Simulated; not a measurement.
# Ba2EuN2 (model structure) sheet: optical absorption

A sheet has no bulk dielectric constant, so the results for Ba2EuN2 (model structure) are given per area. The cell was made here by substitution or stacking, whether or not such a phase is known.

Main program and level: unnamed code; DFT, PBE+U, plane-wave PAW, default files, scalar-relativistic, independent-particle optical response without local fields.

## Step 1: Starting point

The cell holds 5 atoms: 1 Eu, 2 Ba and 2 N. Cell: a = 3.938 Å, b = 3.938 Å, c = 35.622 Å, α = 90.0°, β = 90.0°, γ = 120.0°. All Ca replaced by Eu in a single layer of Ba2CaN2. Vacuum lies along c. The height across the vacuum is the one that the program set for its solve, not the one typed.

Coordinates:

```cif
data_structure
_symmetry_space_group_name_H-M 'P 1'
_symmetry_Int_Tables_number 1
_cell_length_a 3.9377
_cell_length_b 3.9377
_cell_length_c 35.6224
_cell_angle_alpha 90.000
_cell_angle_beta 90.000
_cell_angle_gamma 120.000
_cell_volume 478.34
loop_
_atom_site_label
_atom_site_type_symbol
_atom_site_fract_x
_atom_site_fract_y
_atom_site_fract_z
_atom_site_occupancy
Eu1 Eu 0.66667 0.33333 0.30541 1
Ba2 Ba 0.00000 0.00000 0.22244 1
Ba3 Ba 0.33333 0.66667 0.38838 1
N4 N 0.00000 0.00000 0.34974 1
N5 N 0.33333 0.66667 0.26108 1
```

## Step 2: Relaxation

The structure was built or cut out here, so it is relaxed before any spectrum is computed.

This step: DFT, PBE+U, plane-wave PAW, default files, scalar-relativistic, relaxation.

File input.yaml:

```yaml
crystal:
  lattice:
    - [3.9376759, 0.0, 0.0]
    - [-1.96883796, 3.41012737, 0.0]
    - [0.0, 0.0, 21.75876208]
  atoms:
    - { symbol: Eu, position: [0.66666667, 0.33333333, 0.5], spin: 7.0 }
    - { symbol: Ba, position: [0.0, 0.0, 0.36416507] }
    - { symbol: Ba, position: [0.33333333, 0.66666667, 0.63583493] }
    - { symbol: "N", position: [0.0, 0.0, 0.5725753] }
    - { symbol: "N", position: [0.33333333, 0.66666667, 0.4274247] }
  periodic: [true, true, false]
magnetization:
  spin_polarized: true
kpoints:
  mp_grid: { grid: [8, 8, 1] }
scf:
  occupations: { method: fermi_dirac, width: 0.05 }
hamiltonian:
  xc: pbe
  pseudopotentials: { kind: paw }
  hubbard: [{ species: Eu, l: f, u_eff: 6 }]
output:
  forces: true
  stress: true
relax:
  f_tol: 0.02
  max_steps: 50
  cell: {}
```

Started as:

```sh
dft run input.yaml --threads 4 --pin off --max-ram 8192MiB --backend cpu --events-out ev --progress --plain --runs-dir out
```

Numbers of over 12 decimals in the logs are rounded to 6 here.

Log:

```text
Warning: crystal.periodic: the lattice vector that does not repeat stood 0.000° off the slab's normal, 21.759 Å along it as the deck builds it. The run solves the slab on a vector along the normal, 35.622 Å long, with every atom where it was (on the deck's vector they left 15.85 Å outside them, and the widest stretch free of ions among them is 1.58 Å). A fractional position that the run reports is one of the run's ce [...]
crystal.periodic: the lattice vector that does not repeat stood 0.000° off the slab's normal, 21.759 Å along it as the deck builds it. The run solves the slab on a vector along the normal, 35.622 Å long, with every atom where it was (on the deck's vector they left 15.85 Å outside them, and the widest stretch free of ions among them is 1.58 Å). A fractional position that the run reports is one of the run's cell, which [...]
Eu: projections on atomic orbitals take those of the free atom [Kr 4d10] 4f7 5s2 5p6 5d0 6s2, of charge +0.00 (hamiltonian.pseudopotentials.projection_atoms); the dataset's partial waves leave at most 1.0e-3 of an orbital's norm unspanned inside its sphere
Ba: projections on atomic orbitals take those of the free atom [Kr 4d10] 5s2 5p6 6s2, of charge +0.00 (hamiltonian.pseudopotentials.projection_atoms); the dataset's partial waves leave at most 9.7e-6 of an orbital's norm unspanned inside its sphere
N: projections on atomic orbitals take those of the free atom [He] 2s2 2p3, of charge +0.00 (hamiltonian.pseudopotentials.projection_atoms); the dataset's partial waves leave at most 9.3e-9 of an orbital's norm unspanned inside its sphere
Engine: dft, aarch64-unknown-linux-gnu
Pseudopotentials: kind: paw
Pseudopotential: Eu, paw, valence charge 17, recommended cutoff 420 eV (normal), Eu.paw
Pseudopotential: Ba, paw, valence charge 10, recommended cutoff 420 eV (normal), Ba.paw
Pseudopotential: N, paw, valence charge 5, recommended cutoff 420 eV (normal), N.paw
Functional definition: PBE
  parameter kappa = 0.804
  parameter beta = 0.066725
  exchange = pbe_x(kappa = kappa, mu = beta*pi^2/3)
  correlation = pbe_c(beta = beta)
Crystal: 5 atoms, lattice volume = 478.337 Å³
Basis set: ecut = 420 eV, 9479 PW (Γ), exchange–correlation on 54×54×480 points (8 copies of the dense FFT grid, shifted against one another)
Bands: 33, of which v1, the nominal top of the filled ones, is band 24 counted from 1 (23 counted from 0)
Symmetry: 12 space group operations
Space group: P-3m1 (ITA 164), of the structure as read, at distance tolerance 7.8e-5 Å
Magnetic group: BNS 164.85 (UNI 1315), of the structure as read, at distance tolerance 7.8e-5 Å
k-points: 10 of 64
Non-local potential: Eu, projectors of the file, l = 0: 3, l = 1: 2, l = 2: 2, l = 3: 3
Non-local potential: Ba, projectors of the file, l = 0: 3, l = 1: 2, l = 2: 2, l = 3: 2
Non-local potential: N, projectors of the file, l = 0: 2, l = 1: 2, l = 2: 1
PAW form: soft (Blöchl's): semilocal exchange-correlation on the pseudo side does not see the compensation charge
PAW one-centre angular grid: Eu, 590 points (default); XC on 64 Gauss nodes
PAW one-centre angular grid: Ba, 194 points (default); XC on 64 Gauss nodes
PAW one-centre angular grid: N, 110 points (default); XC on 64 Gauss nodes
Initial density: superposition of atomic densities (neutral atoms: chi_scale 0, normalization atom)
Starting moments: Σ|m| = 7 μB on 1 of 5 sites
Initial wavefunctions: pseudopotential atomic-orbital guess
Functional: x = pbe(κ = 0.804, μ = 0.219515), c = pbe(β = 0.066725)
SCF iter   1: F=—  HF=-21444.021647 eV  |F-HF|=—  |Δ(HF+E_count)|=         —  Δρ=9.72e-2 (↑9.72e-2 ↓7.83e-2)  dr2=5.03e1  dr2_m=2.93e1  M=7.000 μB ∫|m|=7.290 μB  β_m=1.00  ethr=3.10e-3  ⟨swp⟩=20.1  Hψ=6617  notcnv=0  defer=2
preconditioner: auto → Resta (q_TF=auto, 1.853 Å⁻¹)  ε∞=1.7  [insulator: Δε(μ)=3.223 eV  Ē_g=13.166 eV  σ=0.050 eV  W_gap=1.00  n_scr=38 (ndim 8)  ℏωp=10.9 eV  f_vac=0.663  D(μ)=0.00/eV (n_scr^D=0)  ε∞_Penn≈1.7  vacuum switching on, ρ_ref=1.3e-2 e/Å³]
spin=Collinear: Resta preconditioning applied to the charge; magnetization (m = ρ↑ − ρ↓) channel mixes plain (no charge-response kernel on spin).
SCF iter   2: F=—  HF=-21427.634221 eV  |F-HF|=—  |Δ(HF+E_count)|=    1.64e1  Δρ=1.65e-2 (↑1.65e-2 ↓1.59e-2)  dr2=6.02e0  dr2_m=2.06e-1  M=6.853 μB ∫|m|=7.205 μB  β_m=1.00  ethr=3.10e-3  ⟨swp⟩=8.0  Hψ=2656  notcnv=0  defer=72
preconditioner: auto → none  [metal: Δε(μ)=0.035 eV  Ē_g=10.941 eV  σ=0.050 eV  W_gap=0.17  n_scr=38 (ndim 8)  ℏωp=10.9 eV  f_vac=0.676  D(μ)=2.51/eV (n_scr^D=10)]
SCF iter   3: F=—  HF=-21430.306909 eV  |F-HF|=—  |Δ(HF+E_count)|=    2.67e0  Δρ=9.94e-3 (↑9.94e-3 ↓5.88e-3)  dr2=4.16e0  dr2_m=5.94e-2  M=7.000 μB ∫|m|=7.306 μB  β_m=1.00  ethr=3.10e-3  ⟨swp⟩=7.6  Hψ=2172  notcnv=0  defer=44
SCF iter   4: F=—  HF=-21434.920850 eV  |F-HF|=—  |Δ(HF+E_count)|=    4.61e0  Δρ=8.69e-2 (↑8.69e-2 ↓7.75e-3)  dr2=1.06e2  dr2_m=8.40e0  M=4.745 μB ∫|m|=5.387 μB  β_m=0.30  ethr=3.10e-3  ⟨swp⟩=12.8  Hψ=3882  notcnv=0  defer=44
SCF iter   5: F=—  HF=-21434.073401 eV  |F-HF|=—  |Δ(HF+E_count)|=   8.47e-1  Δρ=1.97e-2 (↑1.97e-2 ↓1.00e-2)  dr2=1.87e0  dr2_m=7.65e-1  M=6.781 μB ∫|m|=7.366 μB  β_m=1.00  ethr=3.10e-3  ⟨swp⟩=8.8  Hψ=2165  notcnv=0  defer=37
SCF iter   6: F=—  HF=-21434.406011 eV  |F-HF|=—  |Δ(HF+E_count)|=   3.33e-1  Δρ=1.00e-2 (↑1.00e-2 ↓1.97e-3)  dr2=1.92e0  dr2_m=9.72e-2  M=6.995 μB ∫|m|=7.353 μB  β_m=1.00  ethr=3.10e-3  ⟨swp⟩=6.5  Hψ=1632  notcnv=0  defer=46
SCF iter   7: F=—  HF=-21434.995995 eV  |F-HF|=—  |Δ(HF+E_count)|=   5.90e-1  Δρ=7.88e-3 (↑7.88e-3 ↓1.34e-3)  dr2=7.59e-1  dr2_m=5.50e-2  M=6.962 μB ∫|m|=7.337 μB  β_m=0.30  ethr=3.10e-3  ⟨swp⟩=4.2  Hψ=999  notcnv=0  defer=50
Mixer restart at iter 7: flushing history
spin-set hold released at iteration 7 (site moments contracting): the magnetisation degrees of freedom join the quasi-Newton model from the next iteration; the mixer history was flushed
SCF iter   8: F=—  HF=-21436.041104 eV  |F-HF|=—  |Δ(HF+E_count)|=    1.05e0  Δρ=4.33e-2 (↑4.33e-2 ↓3.32e-3)  dr2=2.85e1  dr2_m=2.08e0  M=5.787 μB ∫|m|=6.390 μB  β_m=0.10  ethr=1.62e-3  ⟨swp⟩=8.4  Hψ=2034  notcnv=0  defer=48  recentre
SCF iter   9: F=—  HF=-21435.179392 eV  |F-HF|=—  |Δ(HF+E_count)|=   8.62e-1  Δρ=8.11e-3 (↑8.11e-3 ↓1.61e-3)  dr2=1.17e0  dr2_m=5.53e-2  M=6.980 μB ∫|m|=7.339 μB  β_m=0.03  ethr=1.62e-3  ⟨swp⟩=8.0  Hψ=2047  notcnv=0  defer=46
[...]
cell:  # Å, volume = 461.9895 Å³
    - [3.869806, 5.673989970825582e-9, 0]
    - [-1.934903, 3.351350, 0]
    - [0, 0, 35.622400]
  atoms:
    - { symbol: Eu, position: [0.666667, 0.333333, 0.305408] }
    - { symbol: Ba, position: [-4.6220010740397187e-17, -3.852701330170575e-17, 0.222555] }
    - { symbol: Ba, position: [0.333333, 0.666667, 0.388261] }
    - { symbol: N, position: [-4.562670108559717e-17, -3.9120322956505774e-17, 0.351628] }
    - { symbol: N, position: [0.333333, 0.666667, 0.259189] }
--- Search for a lower minimum behind the relaxation: the rows below count on from the relaxation's ---
SCF iter   1: F=—  HF=-21444.136527 eV  |F-HF|=—  |Δ(HF+E_count)|=         —  Δρ=9.88e-2 (↑9.88e-2 ↓7.99e-2)  dr2=4.89e1  dr2_m=2.92e1  M=7.000 μB ∫|m|=7.278 μB  β_m=1.00  ethr=3.10e-3  ⟨swp⟩=20.8  Hψ=7056  notcnv=0  defer=2
preconditioner: auto → Resta (q_TF=auto, 1.864 Å⁻¹)  ε∞=1.7  [insulator: Δε(μ)=3.116 eV  Ē_g=13.243 eV  σ=0.050 eV  W_gap=1.00  n_scr=20 (ndim 8)  ℏωp=11.1 eV  f_vac=0.663  D(μ)=0.00/eV (n_scr^D=0)  ε∞_Penn≈1.7  vacuum switching on, ρ_ref=1.3e-2 e/Å³]
spin=Collinear: Resta preconditioning applied to the charge; magnetization (m = ρ↑ − ρ↓) channel mixes plain (no charge-response kernel on spin).
[...]
SCF iter   8: F=—  HF=-21435.085346 eV  |F-HF|=—  |Δ(HF+E_count)|=   5.85e-1  Δρ=3.05e-3 (↑3.05e-3 ↓1.34e-3)  dr2=9.49e-2  dr2_m=5.17e-3  M=6.903 μB ∫|m|=7.333 μB  β_m=0.30  ethr=1.94e-4  ⟨swp⟩=5.7  Hψ=1697  notcnv=0  defer=66
Mixer restart at iter 8: flushing history
spin-set hold released at iteration 8 (site moments contracting): the magnetisation degrees of freedom join the quasi-Newton model from the next iteration; the mixer history was flushed
SCF iter   9: F=—  HF=-21435.325567 eV  |F-HF|=—  |Δ(HF+E_count)|=   2.40e-1  Δρ=2.33e-3 (↑2.33e-3 ↓9.25e-4)  dr2=3.82e-2  dr2_m=9.28e-3  M=6.838 μB ∫|m|=7.278 μB  β_m=0.41  ethr=1.94e-4  ⟨swp⟩=4.9  Hψ=1633  notcnv=0  defer=40
SCF iter  10: F=—  HF=-21435.584093 eV  |F-HF|=—  |Δ(HF+E_count)|=   2.59e-1  Δρ=6.74e-3 (↑6.74e-3 ↓1.13e-3)  dr2=7.49e-1  dr2_m=3.72e-2  M=6.987 μB ∫|m|=7.359 μB  β_m=0.26  ethr=8.12e-5  ⟨swp⟩=6.5  Hψ=1852  notcnv=0  defer=48  recentre
SCF iter  11: F=—  HF=-21435.539277 eV  |F-HF|=—  |Δ(HF+E_count)|=   4.48e-2  Δρ=2.01e-3 (↑2.01e-3 ↓1.43e-3)  dr2=2.32e-1  dr2_m=1.61e-3  M=6.829 μB ∫|m|=7.332 μB  β_m=0.24  ethr=8.12e-5  ⟨swp⟩=7.1  Hψ=1970  notcnv=0  defer=56
SCF iter  12: F=—  HF=-21435.563491 eV  |F-HF|=—  |Δ(HF+E_count)|=   2.42e-2  Δρ=2.14e-3 (↑2.14e-3 ↓4.64e-4)  dr2=8.63e-2  dr2_m=3.41e-3  M=6.938 μB ∫|m|=7.346 μB  β_m=0.28  ethr=8.12e-5  ⟨swp⟩=5.7  Hψ=1740  notcnv=0  defer=43
SCF iter  13: F=—  HF=-21435.558876 eV  |F-HF|=—  |Δ(HF+E_count)|=   4.61e-3  Δρ=7.17e-4 (↑7.17e-4 ↓3.14e-4)  dr2=9.90e-3  dr2_m=3.23e-4  M=6.912 μB ∫|m|=7.342 μB  β_m=0.64  ethr=8.12e-5  ⟨swp⟩=3.1  Hψ=898  notcnv=0  defer=33
SCF iter  14: F=—  HF=-21435.559537 eV  |F-HF|=—  |Δ(HF+E_count)|=   6.61e-4  Δρ=3.73e-4 (↑3.73e-4 ↓1.52e-4)  dr2=1.93e-3  dr2_m=1.77e-4  M=6.902 μB ∫|m|=7.350 μB  β_m=0.65  ethr=2.11e-5  ⟨swp⟩=3.5  Hψ=1209  notcnv=0  defer=30
SCF iter  15: F=—  HF=-21435.559447 eV  |F-HF|=—  |Δ(HF+E_count)|=   9.00e-5  Δρ=4.90e-5 (↑4.90e-5 ↓4.28e-5)  dr2=6.79e-5  dr2_m=5.33e-6  M=6.912 μB ∫|m|=7.362 μB  β_m=0.62  ethr=4.12e-6  ⟨swp⟩=2.7  Hψ=949  notcnv=0  defer=30
SCF iter  16: F=—  HF=-21435.559555 eV  |F-HF|=—  |Δ(HF+E_count)|=   1.08e-4  Δρ=1.78e-4 (↑1.78e-4 ↓2.97e-5)  dr2=4.64e-4  dr2_m=3.54e-5  M=6.916 μB ∫|m|=7.367 μB  β_m=0.62  ethr=1.44e-7  ⟨swp⟩=3.0  Hψ=1291  notcnv=0  defer=30
SCF iter  17: F=—  HF=-21435.559542 eV  |F-HF|=—  |Δ(HF+E_count)|=   1.24e-5  Δρ=3.16e-5 (↑3.16e-5 ↓1.52e-5)  dr2=1.06e-5  dr2_m=1.34e-6  M=6.914 μB ∫|m|=7.370 μB  β_m=0.65  ethr=1.44e-7  ⟨swp⟩=2.2  Hψ=1084  notcnv=0  defer=30
SCF iter  18: F=—  HF=-21435.559544 eV  |F-HF|=—  |Δ(HF+E_count)|=   2.02e-6  Δρ=1.67e-5 (↑1.67e-5 ↓6.11e-6)  dr2=3.45e-6  dr2_m=3.60e-7  M=6.915 μB ∫|m|=7.372 μB  β_m=0.75  ethr=2.26e-8  ⟨swp⟩=2.4  Hψ=977  notcnv=0  defer=30
SCF iter  19: F=—  HF=-21435.559545 eV  |F-HF|=—  |Δ(HF+E_count)|=   6.42e-7  Δρ=6.78e-6 (↑6.78e-6 ↓2.63e-6)  dr2=5.71e-7  dr2_m=6.55e-8  M=6.915 μB ∫|m|=7.373 μB  β_m=0.74  ethr=7.35e-9  ⟨swp⟩=2.1  Hψ=926  notcnv=0  defer=29
SCF iter  20: F=—  HF=-21435.559545 eV  |F-HF|=—  |Δ(HF+E_count)|=   1.97e-7  Δρ=4.00e-6 (↑4.00e-6 ↓9.62e-7)  dr2=2.10e-7  dr2_m=2.21e-8  M=6.916 μB ∫|m|=7.374 μB  β_m=0.87  ethr=1.21e-9  ⟨swp⟩=2.6  Hψ=1001  notcnv=0  defer=29
SCF iter  21: F=-21435.559545 eV  HF=-21435.559545 eV  |F-HF|=5.76e-9  |Δ(HF+E_count)|=   4.40e-8  Δρ=3.95e-7 (↑3.95e-7 ↓3.17e-7)  dr2=7.18e-9  dr2_m=1.24e-10  M=6.916 μB ∫|m|=7.375 μB  ethr=2.13e-10  ⟨swp⟩=3.5  Hψ=1447  notcnv=0
SCF 1 converged in 21 iterations: F = -21435.559545 eV  dr2 = 7.18e-9
WARN: a single-point calculation of the run's input, under the relaxation's own `scf.mixing.negative_modes` where the relaxation goes by `scf.lower_state_search: light` itself or types `scf.max_iter`, was made at the relaxed geometry, from the atoms, in 21 SCF iterations in all. It converged +0.0 meV from the relaxation's final energy, with moments (6.75, 0.00, 0.00, -0.11, -0.11 Bohr magnetons, atom by atom), which  [...]
SCF converged after 10 iterations
Magnetization: 6.9162 μB (26.9581 up, 20.0419 down)
Absolute magnetization: 7.3754 μB (∫|ρ↑−ρ↓|, with the PAW one-centre terms)
Spin contamination: 0.0917 ħ² per cell (⟨S²⟩ above its minimum at these occupations)
Per-site moments (μB) at R_I (Å): [(6.754331, 1.144836), (0.00313878, 1.067309), (0.00313878, 1.067309), (-0.106188, 1.067309), (-0.106188, 1.067309)]
Free energy (F): -21435.559545 eV
Harris-Foulkes:  -21435.559545 eV  (|F-HF|=7.28e-11)
Internal energy: -21435.539948 eV  (E = F + TS)
E sigma→0 (E₀):  -21435.549747 eV
Entropy (-TS):   -0.019597 eV (-3.919 meV/atom)
Fermi energy:    -2.152409 eV
--- Per-component energies (eV) ---
  E_band       = -599.146832
  E_kinetic    = 948.400930
  E_local      = -102335.315007  (includes V_loc(G=0)·N_el)
  E_nonlocal   = 682.119463
  E_hartree    = 50543.615409
  E_xc         = -635.561890
  E_vxc        = -629.763764  (∫ρ·V_xc dr)
  E_hubbard    = 0.357647  (on-site DFT+U / exact-exchange correction)
  E_vhub       = -20.011187  (the Hubbard potential's part of the band-sum identity)
  E_paw        = -17094.172568  (= ΣΔE_a)
  E_vpaw       = -331.809055  (= ΣTr[D̂ρ^β])
  E_aug_tail   = 0.000173  (compensation charges beyond the density's cutoff)
  E_ewald      = 46455.015895
  E_smearing   = -0.019597  (= −TS)
  E_closure    = 0.000000  (closes the sum)
  Σ components = -21435.559545   (vs F -21435.559545, Δ=0.00e0)
--- Forces (eV/Å), atoms counted from 1 ---
  atom   1  Eu     0.00000000    -0.00000000     0.00000000
  atom   2  Ba    -0.00000000    -0.00000000    -0.00023603
  atom   3  Ba     0.00000000     0.00000000     0.00023603
  atom   4  N      0.00000000     0.00000000    -0.00058493
  atom   5  N     -0.00000000    -0.00000000     0.00058493
  max |Σ_I F_I| component: 2.89e-17 eV/Å
--- 2D stress c σ (N/m, compression-positive) ---
        0.000828       0.000000       0.000000
        0.000000       0.000828      -0.000000
        0.000000      -0.000000       0.000000
  P = ½ c Tr σ = 0.0008 N/m
--- Relaxed structure (8 steps of the walk, 7 accepted, 2 SCFs on fresh bases) ---
  F+E_penalty+E_count = -21435.55954524 eV   max|allowed force component| = 5.849e-4 eV/Å   (the final SCF, on the basis selected at the relaxed cell)
  cell:  # Å, volume = 461.9895 Å³
    - [3.869806, 5.673989970825582e-9, 0]
    - [-1.934903, 3.351350, 0]
    - [0, 0, 35.622400]
  atoms:
    - { symbol: Eu, position: [0.666667, 0.333333, 0.305408] }
    - { symbol: Ba, position: [-4.6220010740397187e-17, -3.852701330170575e-17, 0.222555] }
    - { symbol: Ba, position: [0.333333, 0.666667, 0.388261] }
    - { symbol: N, position: [-4.562670108559717e-17, -3.9120322956505774e-17, 0.351628] }
    - { symbol: N, position: [0.333333, 0.666667, 0.259189] }
```

Wall time 83 s (4 threads of Arm Neoverse V2, shared host); peak memory 1.2 GiB; 5.1 min of CPU time.

With the open boundary the program solves in a cell lengthened to 35.6 Å along the normal; volumes below are of that cell.

Relaxation path:

```
step  energy less that of the first step (eV)  largest force component (eV/Å)  volume (Å³)
   1                                   0.0000                          0.5575       478.34
   2                                   0.3976                          1.8317       466.07
   3                                  -0.0662                          0.1801       470.82
   4                                  -0.0700                          0.2267       467.03
   5                                  -0.0810                          0.0282       464.08
   6                                  -0.0816                          0.0042       462.97
   7                                  -0.0818                          0.0002       462.51
  8*                                  -0.0780                          0.0002       462.51
   9                                  -0.0782                          0.0006       461.99
 10*                                  -0.0780                          0.0006       461.99
 10*                                  -0.0780                          0.0006       461.99
```

Relaxation steps marked * repeat the geometry before them on a plane-wave basis chosen anew for their cell, so energy and pressure can jump there. Relaxation step 2 was tried and not accepted.

The run keeps the 12 symmetry operations that it works with, so distortions that break them were not tested.

```
cell as run  before  after  change
      a (Å)   3.938  3.870  -1.7 %
      b (Å)   3.938  3.870  -1.7 %
```

The atoms that moved most (Å, along periodic axes as changes of fractional coordinates times the final cell, across vacuum about the mean position):

```
atom     dx     dy      dz  length
  N4  0.000  0.000   0.067   0.067
  N5  0.000  0.000  -0.067   0.067
```

Final coordinates:

```xyz
5
Lattice="3.8698 0.0000 0.0000 -1.9349 3.3513 0.0000 0.0000 0.0000 35.6224" Properties=species:S:1:pos:R:3
Eu    1.9349    1.1171   10.8794
Ba    0.0000    0.0000    7.9280
Ba    0.0000    2.2342   13.8308
N     0.0000    0.0000   12.5258
N     0.0000    2.2342    9.2329
```

The relaxation ends with a largest force component of 5.9e-4 eV/Å.

(Continued in part 2 of 2.)

[Logs are printed without paths, hosts, clocks, repeated set-up lines and the standing remarks that a program may print on its own settings, such as how far it seeks lower states.]

[Hosts, paths, dates, database ids (printed as entryN), source tags and the programs' standing remarks are cut or masked in the printed files.]
